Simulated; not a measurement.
Rows from a G0W0 calculation on GaS (P6_3/mmc) (G0W0 on PBE (exact-exchange fraction 0.3), plane waves, PAW; 6×6×2 mesh, 719 empty bands, screening to 150 eV), in eV. Spin-orbit coupling is left out.

| row | k | band | start | Σx | Σc at the solution | Vxc |
| --- | --- | --- | --- | --- | --- | --- |
| A | Γ | c1 | 8.966 | -9.868 | -3.805 | -13.485 |
| B | (0.000, -0.500, 0.000) | c1 | 8.566 | -7.530 | -3.378 | -10.647 |
| C | Γ | v1 | 5.316 | -17.501 | 1.118 | -16.350 |
| D | (0.000, -0.500, 0.000) | v1 | 3.549 | -16.207 | 1.280 | -14.852 |
| E | (0.000, -0.500, 0.000) | c2 | 8.960 | -8.680 | -3.629 | -12.130 |
| F | Γ | c2 | 9.707 | -9.958 | -3.931 | -13.729 |

Q: Give the quasiparticle energies and the shift of each level.

The quasiparticle equation reads E = start + Σx + Σc(E) − Vxc.

| row | E (eV) | shift (eV) |
| --- | --- | --- |
| A | 8.778 | −0.188 |
| B | 8.306 | −0.261 |
| C | 5.283 | −0.033 |
| D | 3.473 | −0.075 |
| E | 8.782 | −0.178 |
| F | 9.546 | −0.160 |

The gap over the computed points goes from 3.25 eV to 3.02 eV.

Limits: not at the basis limit; no spin-orbit coupling.

Run time: 2.9 min on 1 × NVIDIA H100 80GB HBM3 (shared by up to 6 runs) with 3 threads of AMD EPYC 7R13 (Zen 3), shared host (G0W0, PBEh, GaS, 8 atoms, k-mesh 6×6×2, cutoff 420 eV, 719 empty bands, screening cutoff 150 eV, contour deformation).

[Runs of the session that timed out or met a known fault of the program may be left out.]

[Cells called generated may have been cut or substituted from an entry of the Crystallography Open Database or the Materials Project.]

[Hosts, paths, dates, database ids (printed as entryN), source tags and the programs' standing remarks are cut or masked in the printed files.]
